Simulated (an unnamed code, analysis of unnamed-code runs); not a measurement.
# LiTaF6 (R-3):V_Ta (0), patterns of moments

Aim: which arrangement of moments on the neighbours of V_Ta in LiTaF6 (R-3) lies lowest at charge 0? Model: a cell of 64 host atoms with 1 Ta taken out, one relaxed structure.

Calculated with the unnamed code; plane-wave PAW DFT, PBEsol; single point of a defect supercell from a chosen pattern of moments, total moment held.

## Step 1: Starting point

The cell holds 63 atoms: 8 Li, 7 Ta and 48 F. Its edges and angles: a = 11.134 Å, b = 11.134 Å, c = 11.134 Å, α = 60.0°, β = 60.0°, γ = 60.0°. It derives from LiTaF6 (space group R-3). Nearest the centre at fractional (0.500, 0.500, 0.500): F31 at 1.27 Å, F36 at 1.28 Å, F56 at 2.09 Å, F46 at 2.09 Å, F13 at 2.09 Å, F19 at 2.09 Å, Li41 at 3.93 Å, Li49 at 3.93 Å.

The cell's shortest repeat is 11.1 Å.

## Step 2: The first start

Dangling bonds can carry their moments parallel or opposed, and an SCF tends to stay where it starts, so several patterns are tried without symmetry.

Starting moments of +1, −1 or 0 μB sit on F31, F36, F56 and F46; their sum is held.

The input, signs.q0_M1.pbesol.0/input.yaml:

```yaml
crystal:
  lattice:
    - [5.56337654, 3.21201698, 9.09339948]
    - [-5.56337654, 3.21201698, 9.09339948]
    - [0.0, -6.42403385, 9.09339952]
  atoms:
    - { symbol: Li, position: [0.25097434823, 0.24917793855, 0.24921310676] }
    - { symbol: Ta, position: [-0.00026004828, -7.00756e-05, -0.00016445843] }
    - { symbol: F, position: [0.37810062906, 0.12166383533, 0.37946997541] }
    - { symbol: F, position: [0.1213488923, 0.38220407806, 0.37539592598] }
    - { symbol: F, position: [0.38195480446, 0.37569102687, 0.11796726337] }
    - { symbol: F, position: [0.12241201555, 0.3766866514, 0.11919235452] }
    - { symbol: F, position: [0.37834286001, 0.11736957608, 0.12460659386] }
    - { symbol: F, position: [0.1189827303, 0.12260945856, 0.38015587234] }
    - { symbol: Li, position: [0.25025577203, 0.24937860498, 0.74991551272] }
    - { symbol: Ta, position: [-0.0002832225, -6.973469e-05, 0.49989126933] }
    - { symbol: F, position: [0.37641215197, 0.12208813213, 0.88119547332] }
    - { symbol: F, position: [0.12336952176, 0.38601044466, 0.87205126317] }
    - { symbol: F, position: [0.42174252288, 0.32237596644, 0.61950004878] }
    - { symbol: F, position: [0.1222081229, 0.37697389534, 0.61980152374] }
    - { symbol: F, position: [0.36400215102, 0.10332243243, 0.63619372416] }
    - { symbol: F, position: [0.11018370366, 0.13030800464, 0.88948043847] }
    - { symbol: Li, position: [0.25009653175, 0.74971372828, 0.24936622332] }
    - { symbol: Ta, position: [-0.00023631335, 0.49992124999, -0.0001038469] }
    - { symbol: F, position: [0.42183035323, 0.62027238822, 0.32195018791] }
    - { symbol: F, position: [0.12630528728, 0.87592495894, 0.38209939637] }
    - { symbol: F, position: [0.37875790608, 0.87867253305, 0.11754854987] }
    - { symbol: F, position: [0.10971123952, 0.88799696724, 0.1307695818] }
    - { symbol: F, position: [0.36067104518, 0.63209705346, 0.1073314726] }
    - { symbol: F, position: [0.11988549407, 0.62205281688, 0.38150894293] }
    - { symbol: Li, position: [0.24682409795, 0.75765121674, 0.75733248141] }
    - { symbol: Ta, position: [-0.00025728991, 0.49987118197, 0.49991759359] }
    - { symbol: F, position: [0.39350650392, 0.60678463753, 0.86446593588] }
    - { symbol: F, position: [0.14016162873, 0.87966145643, 0.87868478834] }
    - { symbol: F, position: [0.3936935679, 0.86455765111, 0.60597399224] }
    - { symbol: F, position: [0.11793945858, 0.88194108018, 0.62488376721] }
    - { symbol: F, position: [0.58027439259, 0.52685673641, 0.52748259234], spin: 1.0 }
    - { symbol: F, position: [0.11773075767, 0.62513726179, 0.88244225171] }
    - { symbol: Li, position: [0.75282927504, 0.2422504715, 0.24235471538] }
    - { symbol: Ta, position: [0.49973836395, -0.00019953067, -1.141994e-05] }
    - { symbol: F, position: [0.88147861207, 0.11796758023, 0.3748895271] }
    - { symbol: F, position: [0.41918615495, 0.47306549836, 0.47225028078], spin: 1.0 }
    - { symbol: F, position: [0.88175696488, 0.37471724567, 0.1173561221] }
    - { symbol: F, position: [0.60600307837, 0.39305764829, 0.1352003032] }
    - { symbol: F, position: [0.85939462795, 0.12019607496, 0.1209855684] }
    - { symbol: F, position: [0.60585772219, 0.13541997491, 0.39374130013] }
    - { symbol: Li, position: [0.74919164406, 0.25001893743, 0.75031801725] }
    - { symbol: Ta, position: [0.49978862167, -1.593429e-05, 0.49986629187] }
    - { symbol: F, position: [0.88975819515, 0.11179754376, 0.86893977724] }
    - { symbol: F, position: [0.63877435527, 0.36771141158, 0.89236928935] }
    - { symbol: F, position: [0.8795714795, 0.37773219079, 0.61829965722] }
    - { symbol: F, position: [0.57724610963, 0.37947947488, 0.67796467992], spin: 1.0 }
    - { symbol: F, position: [0.87300425525, 0.12401221042, 0.61764943397] }
    - { symbol: F, position: [0.62071506048, 0.12093379138, 0.8823996451] }
    - { symbol: Li, position: [0.74939401003, 0.7503708124, 0.24989390197] }
    - { symbol: Ta, position: [0.49974744473, 0.49990494066, -0.00015198488] }
    - { symbol: F, position: [0.87732544975, 0.6228233781, 0.37998282732] }
    - { symbol: F, position: [0.63561780907, 0.89668908873, 0.36352619071] }
    - { symbol: F, position: [0.88932402873, 0.86952466521, 0.1102073841] }
    - { symbol: F, position: [0.62303802658, 0.87752015442, 0.11881022143] }
    - { symbol: F, position: [0.87612251527, 0.61379581618, 0.12780066546] }
    - { symbol: F, position: [0.57793848254, 0.67743726736, 0.38047979865], spin: 0.0 }
    - { symbol: Li, position: [0.74853114648, 0.75061595835, 0.75059954466] }
    - { symbol: F, position: [0.87709099412, 0.62313247764, 0.88062570705] }
    - { symbol: F, position: [0.62117447907, 0.88224360804, 0.87535358247] }
    - { symbol: F, position: [0.88045693159, 0.87724353892, 0.61967830843] }
    - { symbol: F, position: [0.6214182825, 0.878298787, 0.6203207305] }
    - { symbol: F, position: [0.87814374237, 0.61755526088, 0.6244216569] }
    - { symbol: F, position: [0.61752553178, 0.62413210308, 0.88174320056] }
  host:
    repeats: [2, 2, 2]
    atoms:
      - { symbol: Li, position: [0.5, 0.5, 0.5] }
      - { symbol: Ta, position: [0.0, 0.0, 0.0] }
      # ... 6 more atoms of the perfect host
  symmetry: { detect: false }
basis:
  ecutwfc: 420
  xc_grid: 2
hamiltonian:
  xc: pbesol
kpoints:
  mp_grid: { grid: [1, 1, 1] }
magnetization:
  spin_polarized: true
  initial_magnetization: 3
  spin_locking: { lock_magnetization: hard }
scf:
  occupations: { method: fermi_dirac, width: 0.01 }
  max_iter: 80
  lower_state_search: "off"
output:
  forces: true
```

Run with:

```
dft run input.yaml --threads 4 --pin off --max-ram 7536MiB --backend cpu --events-out ev --progress --plain --runs-dir out
```

Numbers of over 12 decimals in the logs are rounded to 6 here.

The program printed:

```text
[... repeated set-up lines and file paths are left out, and long positions are rounded to six places ...]
Engine: dft, aarch64-unknown-linux-gnu
Pseudopotentials: kind: paw
Pseudopotential: Li, paw, valence charge 3, recommended cutoff 420 eV (normal), Li.paw
Pseudopotential: Ta, paw, valence charge 13, recommended cutoff 420 eV (normal), Ta.paw
Pseudopotential: F, paw, valence charge 7, recommended cutoff 420 eV (normal), F.paw
Functional definition: PBEsol
  exchange = pbesol_x
  correlation = pbesol_c
Crystal: 63 atoms, lattice volume = 974.976 Å³
Basis set: ecut = 420 eV, 19063 PW (Γ), exchange–correlation on 150×150×150 points (8 copies of the dense FFT grid, shifted against one another)
Bands: 290, of which v1, the nominal top of the filled ones, is band 226 counted from 1 (225 counted from 0)
Symmetry: 1 space group operations
k-points: 1
Non-local potential: Li, projectors of the file, l = 0: 3, l = 1: 2, l = 2: 1
Non-local potential: Ta, projectors of the file, l = 0: 3, l = 1: 2, l = 2: 2, l = 3: 1
Non-local potential: F, projectors of the file, l = 0: 2, l = 1: 2, l = 2: 1
PAW form: soft (Blöchl's): semilocal exchange-correlation on the pseudo side does not see the compensation charge
PAW frozen core: Ta, regenerated for the run's functional, and the local potential with it (the file was generated under x = pbe(κ = 0.804, μ = 0.219515), c = pbe(β = 0.066725))
PAW frozen core: F, regenerated for the run's functional, and the local potential with it (the file was generated under x = pbe(κ = 0.804, μ = 0.219515), c = pbe(β = 0.066725))
PAW one-centre angular grid: Li, 110 points (default); XC on 64 Gauss nodes
PAW one-centre angular grid: Ta, 590 points (default); XC on 64 Gauss nodes
PAW one-centre angular grid: F, 110 points (default); XC on 64 Gauss nodes
Initial density: superposition of atomic densities (chi_scale 0.1, normalization cell, long waves kept (reshape's long-wave potential 0.90 eV rms))
Starting moments: Σ|m| = 3 μB on 3 of 63 sites
Initial wavefunctions: pseudopotential atomic-orbital guess
Functional: x = pbesol(κ = 0.804, μ = 0.123457), c = pbesol(β = 0.046)
SCF iter   1: F=—  HF=-108809.215281 eV  |F-HF|=—  |Δ(HF+E_count)|=         —  Δρ=1.41e-1 (↑1.41e-1 ↓1.31e-1)  dr2=2.01e3  dr2_m=2.02e0  M=3.000 μB ∫|m|=3.208 μB  β_m=0.30  ethr=3.10e-3  ⟨swp⟩=6.0  Hψ=2325  notcnv=0
preconditioner: auto → none  [metal: Δε(μ)=0.006 eV  Ē_g=15.004 eV  σ=0.010 eV  W_gap=0.15  n_scr=258 (ndim 8)  ℏωp=23.2 eV  f_vac=0.219  D(μ)=95.07/eV (n_scr^D=1242)  sad-step TF]
SCF iter   2: F=—  HF=-108760.529688 eV  |F-HF|=—  |Δ(HF+E_count)|=    4.87e1  Δρ=6.84e-2 (↑5.60e-2 ↓6.84e-2)  dr2=8.67e1  dr2_m=2.47e0  M=3.000 μB ∫|m|=3.300 μB  β_m=0.27  ethr=3.10e-3  ⟨swp⟩=3.5  Hψ=1558  notcnv=0  defer=96
SCF iter   3: F=—  HF=-108748.734270 eV  |F-HF|=—  |Δ(HF+E_count)|=    1.18e1  Δρ=4.06e-2 (↑3.95e-2 ↓4.06e-2)  dr2=4.62e1  dr2_m=2.08e0  M=3.000 μB ∫|m|=3.324 μB  β_m=0.28  ethr=3.10e-3  ⟨swp⟩=3.0  Hψ=1078  notcnv=0  defer=112
SCF iter   4: F=—  HF=-108747.935331 eV  |F-HF|=—  |Δ(HF+E_count)|=   7.99e-1  Δρ=3.78e-2 (↑2.97e-2 ↓3.78e-2)  dr2=4.19e1  dr2_m=2.30e0  M=3.000 μB ∫|m|=3.208 μB  β_m=0.23  ethr=3.10e-3  ⟨swp⟩=3.0  Hψ=1062  notcnv=0  defer=112
SCF iter   5: F=—  HF=-108743.396659 eV  |F-HF|=—  |Δ(HF+E_count)|=    4.54e0  Δρ=3.24e-2 (↑2.15e-2 ↓3.24e-2)  dr2=3.20e1  dr2_m=1.98e0  M=3.000 μB ∫|m|=3.452 μB  β_m=0.20  ethr=3.10e-3  ⟨swp⟩=2.5  Hψ=960  notcnv=0  defer=112
SCF iter   6: F=—  HF=-108741.611717 eV  |F-HF|=—  |Δ(HF+E_count)|=    1.78e0  Δρ=2.27e-2 (↑2.11e-2 ↓2.27e-2)  dr2=1.71e1  dr2_m=1.41e0  M=3.000 μB ∫|m|=3.199 μB  β_m=0.24  ethr=3.10e-3  ⟨swp⟩=2.5  Hψ=1068  notcnv=0  defer=106
[...]
SCF iter  39: F=—  HF=-108740.620814 eV  |F-HF|=—  |Δ(HF+E_count)|=   1.13e-6  Δρ=2.71e-5 (↑7.45e-6 ↓2.71e-5)  dr2=8.75e-6  dr2_m=1.33e-6  M=3.000 μB ∫|m|=3.105 μB  β_m=0.49  ethr=4.81e-10  ⟨swp⟩=2.0  Hψ=841  notcnv=0  defer=99
SCF iter  40: F=—  HF=-108740.620814 eV  |F-HF|=—  |Δ(HF+E_count)|=   9.95e-8  Δρ=2.88e-5 (↑9.92e-6 ↓2.88e-5)  dr2=1.14e-5  dr2_m=1.85e-6  M=3.000 μB ∫|m|=3.105 μB  β_m=0.36  ethr=4.81e-10  ⟨swp⟩=2.0  Hψ=841  notcnv=0  defer=99
SCF iter  41: F=—  HF=-108740.620813 eV  |F-HF|=—  |Δ(HF+E_count)|=   1.93e-7  Δρ=2.88e-5 (↑3.20e-6 ↓2.88e-5)  dr2=1.01e-5  dr2_m=1.79e-6  M=3.000 μB ∫|m|=3.105 μB  β_m=0.24  ethr=4.81e-10  ⟨swp⟩=2.0  Hψ=841  notcnv=0  defer=99
SCF iter  42: F=—  HF=-108740.620813 eV  |F-HF|=—  |Δ(HF+E_count)|=   4.12e-7  Δρ=1.06e-5 (↑2.99e-6 ↓1.06e-5)  dr2=1.78e-6  dr2_m=2.10e-7  M=3.000 μB ∫|m|=3.105 μB  β_m=0.18  ethr=4.81e-10  ⟨swp⟩=2.0  Hψ=794  notcnv=0  defer=99
iter 43 did not close the SCF: its close was put off for a magnetic moment that had not settled (scf_convergence_deferred on its scf_iter line)
SCF iter  43: F=-108740.620813 eV  HF=-108740.620813 eV  |F-HF|=9.63e-9  |Δ(HF+E_count)|=   1.01e-7  Δρ=2.62e-6 (↑2.36e-6 ↓2.62e-6)  dr2=3.45e-8  dr2_m=3.99e-8  M=3.000 μB ∫|m|=3.105 μB  β_m=0.40  ethr=2.22e-11  ⟨swp⟩=2.0  Hψ=1506  notcnv=0
iter 44 did not close the SCF: its close was put off for a magnetic moment that had not settled (scf_convergence_deferred on its scf_iter line)
SCF iter  44: F=-108740.620813 eV  HF=-108740.620813 eV  |F-HF|=3.30e-8  |Δ(HF+E_count)|=   1.42e-8  Δρ=2.77e-6 (↑1.13e-6 ↓2.77e-6)  dr2=4.69e-8  dr2_m=2.68e-8  M=3.000 μB ∫|m|=3.105 μB  β_m=0.48  ethr=7.66e-12  ⟨swp⟩=1.0  Hψ=1429  notcnv=0
SCF iter  45: F=-108740.620813 eV  HF=-108740.620813 eV  |F-HF|=5.92e-8  |Δ(HF+E_count)|=   1.37e-8  Δρ=2.30e-6 (↑1.07e-6 ↓2.30e-6)  dr2=6.72e-8  dr2_m=9.75e-9  M=3.000 μB ∫|m|=3.105 μB  ethr=7.66e-12  ⟨swp⟩=1.0  Hψ=1429  notcnv=0
SCF 1 converged in 45 iterations: F = -108740.620813 eV  dr2 = 6.72e-8
[...]
SCF converged after 45 iterations
Stability checked in part: among states of this total moment the steps that led to this state did not find it unstable. No probe was made; neither looks for a lower state of another moment (fixed_total_moment; see scf.lower_state_search)
Magnetization: 3.0000 μB (227.0000 up, 224.0000 down)
Absolute magnetization: 3.1051 μB (∫|ρ↑−ρ↓|, with the PAW one-centre terms)
Spin contamination: 0.0071 ħ² per cell (⟨S²⟩ above its minimum at these occupations)
Per-site moments (μB) at R_I (Å): [(-3.1853201892581294e-7, 0.832621), (-4.892341940820153e-7, 0.784497), (-4.125937483046179e-6, 0.785929), [... 60 left out ...]
Free energy (F): -108740.620813 eV
Harris-Foulkes:  -108740.620813 eV  (|F-HF|=5.92e-8)
Internal energy: -108740.620813 eV  (E = F + TS)
E sigma→0 (E₀):  -108740.620813 eV
Entropy (-TS):   -0.000000 eV (-0.000 meV/atom)
Fermi energy:    0.982097 (↑ 2.211542, ↓ -0.085784) eV
--- Per-component energies (eV) ---
  E_band       = -5917.010386
  E_kinetic    = 12549.017642
  E_local      = -47308.982434  (includes V_loc(G=0)·N_el)
  E_nonlocal   = 3396.364526
  E_hartree    = 17924.106020
  E_xc         = -5340.259609
  E_vxc        = -6352.227620  (∫ρ·V_xc dr)
  E_paw        = -67353.133140  (= ΣΔE_a)
  E_vpaw       = -4049.492295  (= ΣTr[D̂ρ^β])
  E_aug_tail   = 0.098811  (compensation charges beyond the density's cutoff)
  E_ewald      = -22611.365401
  E_core_change = 3.532772  (= ΣΔE_core)
  E_smearing   = -0.000000  (= −TS)
  E_closure    = 0.000000  (closes the sum)
  Σ components = -108740.620813   (vs F -108740.620813, Δ=0.00e0)
--- Forces (eV/Å), atoms counted from 1 ---
  atom   1  Li     0.01188525     0.00665311    -0.00243583
  atom   2  Ta     0.00054764    -0.00079972     0.01244399
  [... 6 atoms left out ...]
  atom   9  Li     0.02462851     0.04120163     0.01837809
  [... 3 atoms left out ...]
  atom  13  F      0.02153591    -0.12159504     0.02937774
  [... 3 atoms left out ...]
  atom  17  Li     0.04695581     0.00117381     0.01862525
  [... 1 atom left out ...]
  atom  19  F     -0.09434941     0.08250045     0.02991505
  [... 11 atoms left out ...]
  atom  31  F     -0.30329461    -0.20414314    -0.27162866
  [... 4 atoms left out ...]
  atom  36  F     -0.00506725    -0.00779335     0.03537001
  [... 4 atoms left out ...]
  atom  41  Li    -0.00278692    -0.10505079     0.00665975
  [... 4 atoms left out ...]
  atom  46  F      2.16912719    -3.25599439     0.07752530
  [... 2 atoms left out ...]
  atom  49  Li    -0.09310345     0.04940982     0.00589411
  [... 6 atoms left out ...]
  atom  56  F     -1.74430301     3.53493750     0.10784276
  [... 7 atoms left out ...]
  max |Σ_I F_I| component: 1.91e-4 eV/Å
```

Elapsed: 45 s, on 4 threads of Arm Neoverse V2, shared host; peak memory 1.8 GiB.

The largest force, 3.94 eV/Å, shows that the atoms would still move at this level, mesh and basis.

## Step 3: All starts

The runs differ in the starting moments and the total held.

```csv
functional,start,total (μB),E = F + TS over the lowest (eV),F31,F36,F56,F46,∫|m| (μB)
PBEsol,1 1 0 1,3,2.257,0.96,0.12,0.65,0.65,3.11
PBEsol,0 0 0 1,1,0.000,0.13,0.13,0.15,0.16,1.07
PBEsol,-1 1 0 1,1,0.000,0.13,0.13,0.15,0.16,1.07
PBEsol,1 0 1 -1,1,0.000,0.13,0.13,0.15,0.16,1.07
PBEsol,1 1 1 0,3,2.257,0.96,0.12,0.65,0.65,3.11
PBEsol,0 1 0 0,1,0.000,0.13,0.13,0.15,0.16,1.07
```

## Step 4: Outcome

```
lowest total moment (PBEsol) : 1 μB
next total moment (PBEsol)   : 3 μB, 2.257 eV higher
```

What this shows: Under PBEsol the 6 starts end in 2 distinct energies; a total of 1 μB lies lowest, 2.257 eV under 3 μB. In the lowest state the spheres of these neighbours hold 0.57 of the 1 μB. All runs stand on the structure relaxed at a total moment of 1 μB, which favours that state; relaxing each could change the order of states within some tenths of an eV. Keep in mind: sampling at the zone centre alone can move energies of charged and open-shell states by tenths of an eV or more in cells of this size; PBEsol makes the gap too small and tends to spread out bound carriers; spin–orbit coupling, which can matter with heavy atoms, is left out; force components of up to 3.53 eV/Å remain in a run at the final settings.

[Logs are printed without paths, hosts, clocks, repeated set-up lines and the standing remarks that a program may print on its own settings, such as how far it seeks lower states.]

[Hosts, paths, dates, database ids (printed as entryN), source tags and the programs' standing remarks are cut or masked in the printed files.]

[For some hosts the program warned that the k-mesh of the response run may be too coarse for force constants and the static dielectric constant; such warnings are not shown here.]
